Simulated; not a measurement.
## Ga_i (4-fold void) (+1) in a 54-atom cell of GaN (F-43m)

How does the lattice of GaN (F-43m) respond to Ga_i (4-fold void) at charge +1, and which states lie at the filling edge? The model is a cell of 54 host atoms with 1 Ga put in.

Main program and level: unnamed code; plane-wave PAW DFT, r2SCAN; relaxation and single points of a defect supercell at fixed charge in a uniform background.

**1. Starting point**

The cell holds 55 atoms: 28 Ga and 27 N. Cell: a = 9.542 Å, b = 9.542 Å, c = 9.542 Å, α = 60.0°, β = 60.0°, γ = 60.0°. It derives from GaN (space group F-43m). Nearest the centre at fractional (0.167, 0.833, 0.833): Ga55 at 0.00 Å, N18 at 1.95 Å, N36 at 1.95 Å, N14 at 1.95 Å, N6 at 1.95 Å, Ga35 at 2.25 Å, Ga31 at 2.25 Å, Ga23 at 2.25 Å. The cell carries charge +1.

As a file:

```xyz
55
Lattice="0.0000 6.7473 6.7473 6.7473 0.0000 6.7473 6.7473 6.7473 0.0000" Properties=species:S:1:pos:R:3 pbc="T T T"
Ga    0.0000    0.0000    0.0000
N     1.1245    1.1245    1.1245
Ga    2.2491    2.2491    0.0000
N     3.3736    3.3736    1.1245
Ga    4.4982    4.4982    0.0000
N     5.6227    5.6227    1.1245
Ga    2.2491    0.0000    2.2491
N     3.3736    1.1245    3.3736
Ga    4.4982    2.2491    2.2491
N     5.6227    3.3736    3.3736
Ga    6.7473    4.4982    2.2491
N     7.8718    5.6227    3.3736
Ga    4.4982    0.0000    4.4982
N     5.6227    1.1245    5.6227
Ga    6.7473    2.2491    4.4982
N     7.8718    3.3736    5.6227
Ga    8.9964    4.4982    4.4982
N    10.1209    5.6227    5.6227
Ga    0.0000    2.2491    2.2491
N     1.1245    3.3736    3.3736
Ga    2.2491    4.4982    2.2491
N     3.3736    5.6227    3.3736
Ga    4.4982    6.7473    2.2491
N     5.6227    7.8718    3.3736
Ga    2.2491    2.2491    4.4982
N     3.3736    3.3736    5.6227
Ga    4.4982    4.4982    4.4982
N     5.6227    5.6227    5.6227
Ga    6.7473    6.7473    4.4982
N     7.8718    7.8718    5.6227
Ga    4.4982    2.2491    6.7473
N     5.6227    3.3736    7.8718
Ga    6.7473    4.4982    6.7473
N     7.8718    5.6227    7.8718
Ga    8.9964    6.7473    6.7473
N    10.1209    7.8718    7.8718
Ga    0.0000    4.4982    4.4982
N     1.1245    5.6227    5.6227
Ga    2.2491    6.7473    4.4982
N     3.3736    7.8718    5.6227
Ga    4.4982    8.9964    4.4982
N     5.6227   10.1209    5.6227
Ga    2.2491    4.4982    6.7473
N     3.3736    5.6227    7.8718
Ga    4.4982    6.7473    6.7473
N     5.6227    7.8718    7.8718
Ga    6.7473    8.9964    6.7473
N     7.8718   10.1209    7.8718
Ga    4.4982    4.4982    8.9964
N     5.6227    5.6227   10.1209
Ga    6.7473    6.7473    8.9964
N     7.8718    7.8718   10.1209
Ga    8.9964    8.9964    8.9964
N    10.1209   10.1209   10.1209
Ga   11.2455    6.7473    6.7473
```

Known beforehand: the electronic dielectric constant, 6.00, and the static one, 10.56, computed on the host (DFPT, PBEsol, on the r2SCAN cell), and a cell off the functional's own equilibrium shifts the ionic part.

The cell's shortest repeat is 9.5 Å.

**2. Relaxation, r2SCAN**

Random displacements of about 0.05 Å break the site symmetry at the start, so that the relaxation can reach a distorted minimum if there is one. Forces are taken on a 2×2×2 shifted mesh. The cell holds 1 electron fewer than the neutral one, with a uniform background that keeps it neutral on the whole.

qp1.relax/input.yaml reads:

```yaml
crystal:
  lattice:
    - [0.0, 2.24909694, 2.24909694]
    - [2.24909694, 0.0, 2.24909694]
    - [2.24909694, 2.24909694, 0.0]
  atoms:
    - { symbol: Ga, position: [0.0, 0.0, 0.0] }
    - { symbol: "N", position: [0.25, 0.25, 0.25] }
  supercell: [3, 3, 3]
  defects:
    - { interstitial: { symbol: Ga, position: [0.166667, 0.833333, 0.833333] } }
total_charge: 1
basis:
  ecutwfc: 500
  xc_grid: 2
hamiltonian:
  xc: r2scan
  pseudopotentials: { kind: paw, paw: { folder: soft_1 } }
kpoints:
  mp_grid: { grid: [2, 2, 2], shift: [0.5, 0.5, 0.5] }
scf:
  occupations: { method: fixed }
  max_iter: 80
output:
  forces: true
  charged_corrections: { epsilon: 6.0, static_epsilon: 10.56 }
relax:
  f_tol: 0.02
  max_steps: 80
  random_displacement: { amplitude: 0.05, seed: 770 }
checkpoint:
  write: "../qp1.relax.run"
  compress: false
  write_wavefunctions: true
  write_every: 100000
```

Run with:

```console
$ dft run input.yaml --threads 4 --pin off --max-ram 15073MiB --backend cpu --events-out ev --progress --plain --runs-dir out
```

Numbers of over 12 decimals in the logs are rounded to 6 here.

The log of the run:

```text
[... repeated set-up lines and file paths are left out, and long positions are rounded to six places ...]
Engine: dft, aarch64-unknown-linux-gnu
Pseudopotentials: kind: paw
Pseudopotential: Ga, paw, valence charge 13, recommended cutoff 500 eV (meta_gga), soft_1/Ga.paw
Pseudopotential: N, paw, valence charge 5, recommended cutoff 500 eV (meta_gga), soft_1/N.paw
Functional definition: r2SCAN
  parameter k0 = 0.174
  parameter k1 = 0.065
  parameter a1 = 4.9479
  exchange = r2scan_x(k0 = k0, k1 = k1, a1 = a1)
  correlation = r2scan_c
Crystal: 55 atoms, lattice volume = 614.353 Å³
Basis set: ecut = 500 eV, 15593 PW (Γ), exchange–correlation on 144×144×144 points (8 copies of the dense FFT grid, shifted against one another)
Bands: 304, of which v1, the nominal top of the filled ones, is band 249 counted from 1 (248 counted from 0)
Symmetry: 1 space group operations
k-points: 4 of 8 (time reversal used)
Non-local potential: Ga, projectors of the file, l = 0: 2, l = 1: 2, l = 2: 3, l = 3: 1
Non-local potential: N, projectors of the file, l = 0: 2, l = 1: 2, l = 2: 1
PAW form: soft (Blöchl's): semilocal exchange-correlation on the pseudo side does not see the compensation charge
PAW frozen core: Ga, regenerated for the run's functional (the file was generated under x = pbe(κ = 0.804, μ = 0.219515), c = pbe(β = 0.066725))
PAW frozen core: N, regenerated for the run's functional (the file was generated under x = pbe(κ = 0.804, μ = 0.219515), c = pbe(β = 0.066725))
PAW one-centre angular grid: Ga, 590 points (default); XC on 160 Gauss nodes
PAW one-centre angular grid: N, 302 points (default); XC on 160 Gauss nodes
Initial density: superposition of atomic densities (chi_scale 0.1, normalization cell, long waves kept (reshape's long-wave potential 0.20 eV rms))
Initial wavefunctions: pseudopotential atomic-orbital guess
Functional: x = r2scan, c = r2scan; τ floored in thin density (d = 2e-4 eV/Å³)
SCF iter   1: F=—  HF=-116566.534546 eV  |F-HF|=—  |Δ(HF+E_count)|=         —  Δρ=1.21e-1  dr2=7.01e1  dr2_τ=7.76e0  ethr=3.10e-3  ⟨swp⟩=4.2  Hψ=3435  notcnv=0  defer=207
preconditioner: auto → Resta (q_TF=auto, 2.634 Å⁻¹)  ε∞=4.4  [insulator: Δε(μ)=1.253 eV  Ē_g=18.058 eV  n_scr=180 (ndim 8)  ℏωp=33.4 eV  f_vac=0.000  ε∞_Penn≈4.4]
SCF iter   2: F=—  HF=-116550.882533 eV  |F-HF|=—  |Δ(HF+E_count)|=    1.57e1  Δρ=5.29e-2  dr2=1.01e1  dr2_τ=9.61e-1  ethr=3.10e-3  ⟨swp⟩=3.0  Hψ=2353  notcnv=0  defer=207
SCF iter   3: F=—  HF=-116551.473961 eV  |F-HF|=—  |Δ(HF+E_count)|=   5.91e-1  Δρ=1.77e-2  dr2=1.53e0  dr2_τ=1.02e-1  ethr=2.03e-3  ⟨swp⟩=2.0  Hψ=1032  notcnv=0  defer=204
SCF iter   4: F=—  HF=-116551.379378 eV  |F-HF|=—  |Δ(HF+E_count)|=   9.46e-2  Δρ=4.29e-3  dr2=7.32e-2  dr2_τ=4.85e-3  ethr=3.06e-4  ⟨swp⟩=2.0  Hψ=2316  notcnv=0  defer=208
SCF iter   5: F=—  HF=-116551.426698 eV  |F-HF|=—  |Δ(HF+E_count)|=   4.73e-2  Δρ=2.46e-3  dr2=3.17e-2  dr2_τ=3.29e-3  ethr=1.47e-5  ⟨swp⟩=3.0  Hψ=3006  notcnv=0  defer=212
SCF iter   6: F=—  HF=-116551.411723 eV  |F-HF|=—  |Δ(HF+E_count)|=   1.50e-2  Δρ=4.74e-4  dr2=1.23e-3  dr2_τ=7.31e-5  ethr=6.37e-6  ⟨swp⟩=3.0  Hψ=2999  notcnv=0  defer=212
SCF iter   7: F=—  HF=-116551.411639 eV  |F-HF|=—  |Δ(HF+E_count)|=   8.42e-5  Δρ=1.72e-4  dr2=1.72e-4  dr2_τ=2.52e-5  ethr=2.47e-7  ⟨swp⟩=2.0  Hψ=2220  notcnv=0  defer=212
SCF iter   8: F=—  HF=-116551.411715 eV  |F-HF|=—  |Δ(HF+E_count)|=   7.62e-5  Δρ=6.24e-5  dr2=1.99e-5  dr2_τ=1.20e-6  ethr=3.45e-8  ⟨swp⟩=2.0  Hψ=2008  notcnv=0  defer=212
SCF iter   9: F=-116551.411723 eV  HF=-116551.411727 eV  |F-HF|=3.28e-6  |Δ(HF+E_count)|=   1.14e-5  Δρ=2.51e-5  dr2=3.75e-6  dr2_τ=2.79e-7  ethr=2.01e-9  ⟨swp⟩=4.0  Hψ=4203  notcnv=0
SCF 1 converged in 9 iterations: F = -116551.411723 eV  dr2 = 3.75e-6
  greatest PAW one-centre occupation: 0.995 electrons in one spin orbital (limit 2), on the Ga atom at site 12 (counted from 0), in its partial waves of l = 2
relax step   1: F+E_penalty+E_count = -116551.41172331 eV  Δ(F+E_penalty+E_count) = +0.000e0 eV  max|allowed force component| = 6.119e0 eV/Å  Δτ_max = 0.0000 Å  (9 SCF iters, dr2 threshold 1.00e-5 eV, accepted)
[... the SCF cycles and remarks between the steps are left out from here to the last step ...]
relax step   2: F+E_penalty+E_count = -116554.42883312 eV  Δ(F+E_penalty+E_count) = -3.017e0 eV  max|allowed force component| = 2.673e0 eV/Å  Δτ_max = 0.1119 Å  (7 SCF iters, dr2 threshold 1.00e-4 eV, accepted)
relax step   3: F+E_penalty+E_count = -116555.27960290 eV  Δ(F+E_penalty+E_count) = -8.508e-1 eV  max|allowed force component| = 1.354e-1 eV/Å  Δτ_max = 0.1292 Å  (6 SCF iters, dr2 threshold 1.00e-4 eV, accepted)
relax step   4: F+E_penalty+E_count = -116555.28474362 eV  Δ(F+E_penalty+E_count) = -5.141e-3 eV  max|allowed force component| = 6.024e-2 eV/Å  Δτ_max = 0.0094 Å  (6 SCF iters, dr2 threshold 1.15e-6 eV, accepted)
relax step   5: F+E_penalty+E_count = -116555.28560402 eV  Δ(F+E_penalty+E_count) = -8.604e-4 eV  max|allowed force component| = 3.300e-2 eV/Å  Δτ_max = 0.0041 Å  (6 SCF iters, accepted)
SCF iter   1: F=—  HF=-116555.285877 eV  |F-HF|=—  |Δ(HF+E_count)|=         —  Δρ=4.00e-4  dr2=7.69e-4  dr2_τ=1.41e-3  ethr=1.75e-6  ⟨swp⟩=4.2  Hψ=2759  notcnv=0  defer=211
SCF iter   2: F=—  HF=-116555.286034 eV  |F-HF|=—  |Δ(HF+E_count)|=   1.57e-4  Δρ=2.01e-4  dr2=1.29e-4  dr2_τ=5.01e-6  ethr=1.54e-7  ⟨swp⟩=2.0  Hψ=2324  notcnv=0  defer=210
SCF iter   3: F=—  HF=-116555.286036 eV  |F-HF|=—  |Δ(HF+E_count)|=   2.22e-6  Δρ=5.73e-5  dr2=2.11e-5  dr2_τ=2.07e-6  ethr=2.59e-8  ⟨swp⟩=2.0  Hψ=2011  notcnv=0  defer=201
SCF iter   4: F=—  HF=-116555.286019 eV  |F-HF|=—  |Δ(HF+E_count)|=   1.74e-5  Δρ=2.01e-5  dr2=1.98e-6  dr2_τ=1.97e-7  ethr=4.23e-9  ⟨swp⟩=2.0  Hψ=2011  notcnv=0  defer=201
SCF iter   5: F=—  HF=-116555.286019 eV  |F-HF|=—  |Δ(HF+E_count)|=   2.89e-7  Δρ=7.25e-6  dr2=2.81e-7  dr2_τ=2.63e-8  ethr=3.97e-10  ⟨swp⟩=2.0  Hψ=2011  notcnv=0  defer=201
SCF iter   6: F=-116555.286019 eV  HF=-116555.286019 eV  |F-HF|=1.87e-8  |Δ(HF+E_count)|=   2.44e-8  Δρ=2.37e-6  dr2=3.60e-8  dr2_τ=4.60e-9  ethr=2.01e-11  ⟨swp⟩=4.0  Hψ=4216  notcnv=0
SCF 6 converged in 6 iterations: F = -116555.286019 eV  dr2 = 3.60e-8
relax step   6: F+E_penalty+E_count = -116555.28601905 eV  Δ(F+E_penalty+E_count) = -4.150e-4 eV  max|allowed force component| = 1.182e-2 eV/Å  Δτ_max = 0.0054 Å  (6 SCF iters, accepted)
NSCF: frozen V_eff on 4 k-points
the band table was solved once a step of the walk had ended and its energy, with any forces and stress, was formed, with the checks that follow a solve (4749 applications of the Hamiltonian). They found nothing against the state; [...]
iter 1 solved again at ethr=7.22e-12 eV; its pass at ethr=3.10e-3 eV (dr2=3.59e-8 eV) is discarded
SCF iter   1: F=—  HF=-116555.286019 eV  |F-HF|=—  |Δ(HF+E_count)|=         —  Δρ=2.37e-6  dr2=3.60e-8  dr2_τ=4.60e-9  ethr=7.22e-12  ⟨swp⟩=1.0  Hψ=3380  notcnv=0
SCF iter   2: F=-116555.286019 eV  HF=-116555.286019 eV  |F-HF|=4.53e-9  |Δ(HF+E_count)|=  1.02e-10  Δρ=1.14e-6  dr2=7.00e-9  dr2_τ=8.02e-10  ethr=7.22e-12  ⟨swp⟩=4.0  Hψ=3319  notcnv=0
SCF 7 converged in 2 iterations: F = -116555.286019 eV  dr2 = 7.00e-9
NSCF: frozen V_eff on 4 k-points
the band table was solved once a step of the walk had ended and its energy, with any forces and stress, was formed, with the checks that follow a solve (3605 applications of the Hamiltonian). They found nothing against the state; [...]
SCF converged after 2 iterations
Free energy (F): -116555.286019 eV
Harris-Foulkes:  -116555.286019 eV  (|F-HF|=4.53e-9)
Internal energy: -116555.286019 eV  (E = F + TS)
E sigma→0 (E₀):  -116555.286019 eV
Fermi energy:    13.247659 eV
--- Per-component energies (eV) ---
  E_band       = -277.667889
  E_kinetic    = 6618.484339
  E_local      = -39083.604522  (includes V_loc(G=0)·N_el)
  E_nonlocal   = -1523.394314
  E_hartree    = 24977.852428
  E_xc         = -3187.691435
  E_vxc        = -3841.871168  (∫ρ·V_xc dr)
  E_paw        = -59815.779226  (= ΣΔE_a)
  E_vpaw       = -12612.595815  (= ΣTr[D̂ρ^β])
  E_aug_tail   = 0.000623  (compensation charges beyond the density's cutoff)
  E_vtau       = 209.607088  (kinetic-family band-sum trace: ∫τ·v_τ [+ j·A + Jᵃ·Aᵃ] dr)
  E_ewald      = -44522.069833
  E_core_change = -19.084079  (= ΣΔE_core)
  E_smearing   = -0.000000  (= −TS)
  E_closure    = -0.000000  (closes the sum)
  E_deformation_potential = 18.578410  (in the stress; not in F)
  Σ components = -116555.286019   (vs F -116555.286019, Δ=0.00e0)
--- Forces (eV/Å), atoms counted from 1 ---
  atom   1  Ga     0.00038966    -0.00230613     0.00292555
  atom   2  N      0.00199852    -0.00131453    -0.00112133
  [... 2 atoms left out ...]
  atom   5  Ga     0.00177681     0.00684000     0.00046753
  atom   6  N      0.00353962     0.00034599     0.00108790
  [... 6 atoms left out ...]
  atom  13  Ga    -0.00009442    -0.00323861    -0.00058124
  atom  14  N     -0.00654441    -0.00140150     0.00249539
  [... 3 atoms left out ...]
  atom  18  N      0.00288175     0.00525638    -0.00594359
  [... 4 atoms left out ...]
  atom  23  Ga     0.00499014    -0.00401157    -0.00089031
  [... 7 atoms left out ...]
  atom  31  Ga    -0.00106398     0.00035118     0.00116360
  [... 3 atoms left out ...]
  atom  35  Ga     0.00351916     0.00280615     0.00394721
  atom  36  N      0.00124275     0.00249211    -0.01030183
  [... 18 atoms left out ...]
  atom  55  Ga    -0.00485022    -0.01180007     0.00711886
  max |Σ_I F_I| component: 2.46e-3 eV/Å
--- Charged-cell corrections in eV (Makov–Payne, q = +1.000 e, ε = 10.560) ---
  F (periodic)     = -116555.286019  (uncorrected; the corrections below are reported, never added to it)
  E_corr1          = +0.231646  (monopole, q²α_M/2εL)
  F Makov-Payne    = -116555.054373  (F + E_corr1; no measured alignment; for a localised charge, not one spread in a band: unchecked)
  no potential alignment in this run, which stands beside a crystal: run the host's input off dft write-host-input, and read the two finished runs by dft place-levels (neither reads a slab, a wire or a sheet, whose cell leaves a vacuum)
--- Band table (eV) ---
  k-point 0: bands = ["-7.1790", "-6.7040", "-6.5990", "-6.5981", [... 296 left out ...] "19.3568", "19.5929", "20.1399", "20.1860"]
  k-point 1: bands = ["-7.0633", "-6.7677", "-6.6498", "-6.6148", [... 296 left out ...] "19.0712", "19.3549", "19.7487", "19.9083"]
  [... further k-points left out ...]
--- Relaxed structure (6 steps of the walk, 6 accepted, 0 SCFs on fresh bases) ---
  F+E_penalty+E_count = -116555.28601905 eV   max|allowed force component| = 1.182e-2 eV/Å
  atoms:
    - { symbol: Ga, position: [-0.016061, 0.015406, 0.016852] }
    - { symbol: N, position: [0.084158, 0.085705, 0.086695] }
    [... 2 atoms left out ...]
    - { symbol: Ga, position: [-0.016098, 0.014531, 0.652005] }
    - { symbol: N, position: [0.082939, 0.084003, 0.750914] }
    [... 6 atoms left out ...]
    - { symbol: Ga, position: [-0.016153, 0.651114, 0.015743] }
    - { symbol: N, position: [0.082432, 0.749954, 0.086138] }
    [... 3 atoms left out ...]
    - { symbol: N, position: [0.081358, 0.748877, 0.749228] }
    [... 4 atoms left out ...]
    - { symbol: Ga, position: [0.348592, 0.015424, 0.652110] }
    [... 7 atoms left out ...]
    - { symbol: Ga, position: [0.348340, 0.651212, 0.016715] }
    [... 3 atoms left out ...]
    - { symbol: Ga, position: [0.347358, 0.651158, 0.651977] }
    - { symbol: N, position: [0.417440, 0.750193, 0.750588] }
    [... 18 atoms left out ...]
    - { symbol: Ga, position: [0.165662, 0.832332, 0.834342] }
```

Run time: 4.9 min. Hardware: 4 threads of Arm Neoverse V2, shared host; peak memory 5.3 GiB; 19 min of CPU time.

The steps of the relaxation:

```csv
step,energy less that of the first step (eV),largest force component (eV/Å)
1,0.0000,6.1193
2,-3.0171,2.6726
3,-3.8679,0.1354
4,-3.8730,0.0602
5,-3.8739,0.0330
6,-3.8743,0.0118
```

The atoms that moved most (Å, from the sites as typed, ahead of the random displacement, the mean shift of all atoms taken out):

```csv
atom,dx,dy,dz,length
Ga1,0.213,0.004,0.001,0.213
Ga23,0.001,0.003,0.213,0.213
Ga31,0.004,0.213,0.003,0.213
Ga5,-0.006,-0.209,-0.005,0.209
Ga35,-0.209,-0.006,-0.004,0.209
Ga13,-0.003,-0.004,-0.208,0.208
Ga17,-0.031,-0.031,-0.031,0.054
N32,0.027,0.034,0.028,0.052
```

The largest force component ends at 0.0118 eV/Å, within the tolerance of 0.02 eV/Å. The energy fell by 3.87 eV, counted from the randomly displaced start.

Neighbours of Ga55 at the end:

```csv
atom,distance (Å)
N6,1.961
N36,1.962
N14,1.962
N18,1.970
Ga13,2.449
Ga35,2.453
Ga5,2.457
Ga31,2.463
Ga1,2.467
Ga23,2.470
```

(Continued in part 2 of 2.)

[Logs are printed without paths, hosts, clocks, repeated set-up lines and the standing remarks that a program may print on its own settings, such as how far it seeks lower states.]

[Hosts, paths, dates, database ids (printed as entryN), source tags and the programs' standing remarks are cut or masked in the printed files.]

[A defect's name tells the site on which it was built; relaxed atoms can leave that site.]

[For some hosts the program warned that the k-mesh of the response run may be too coarse for force constants and the static dielectric constant; such warnings are not shown here.]
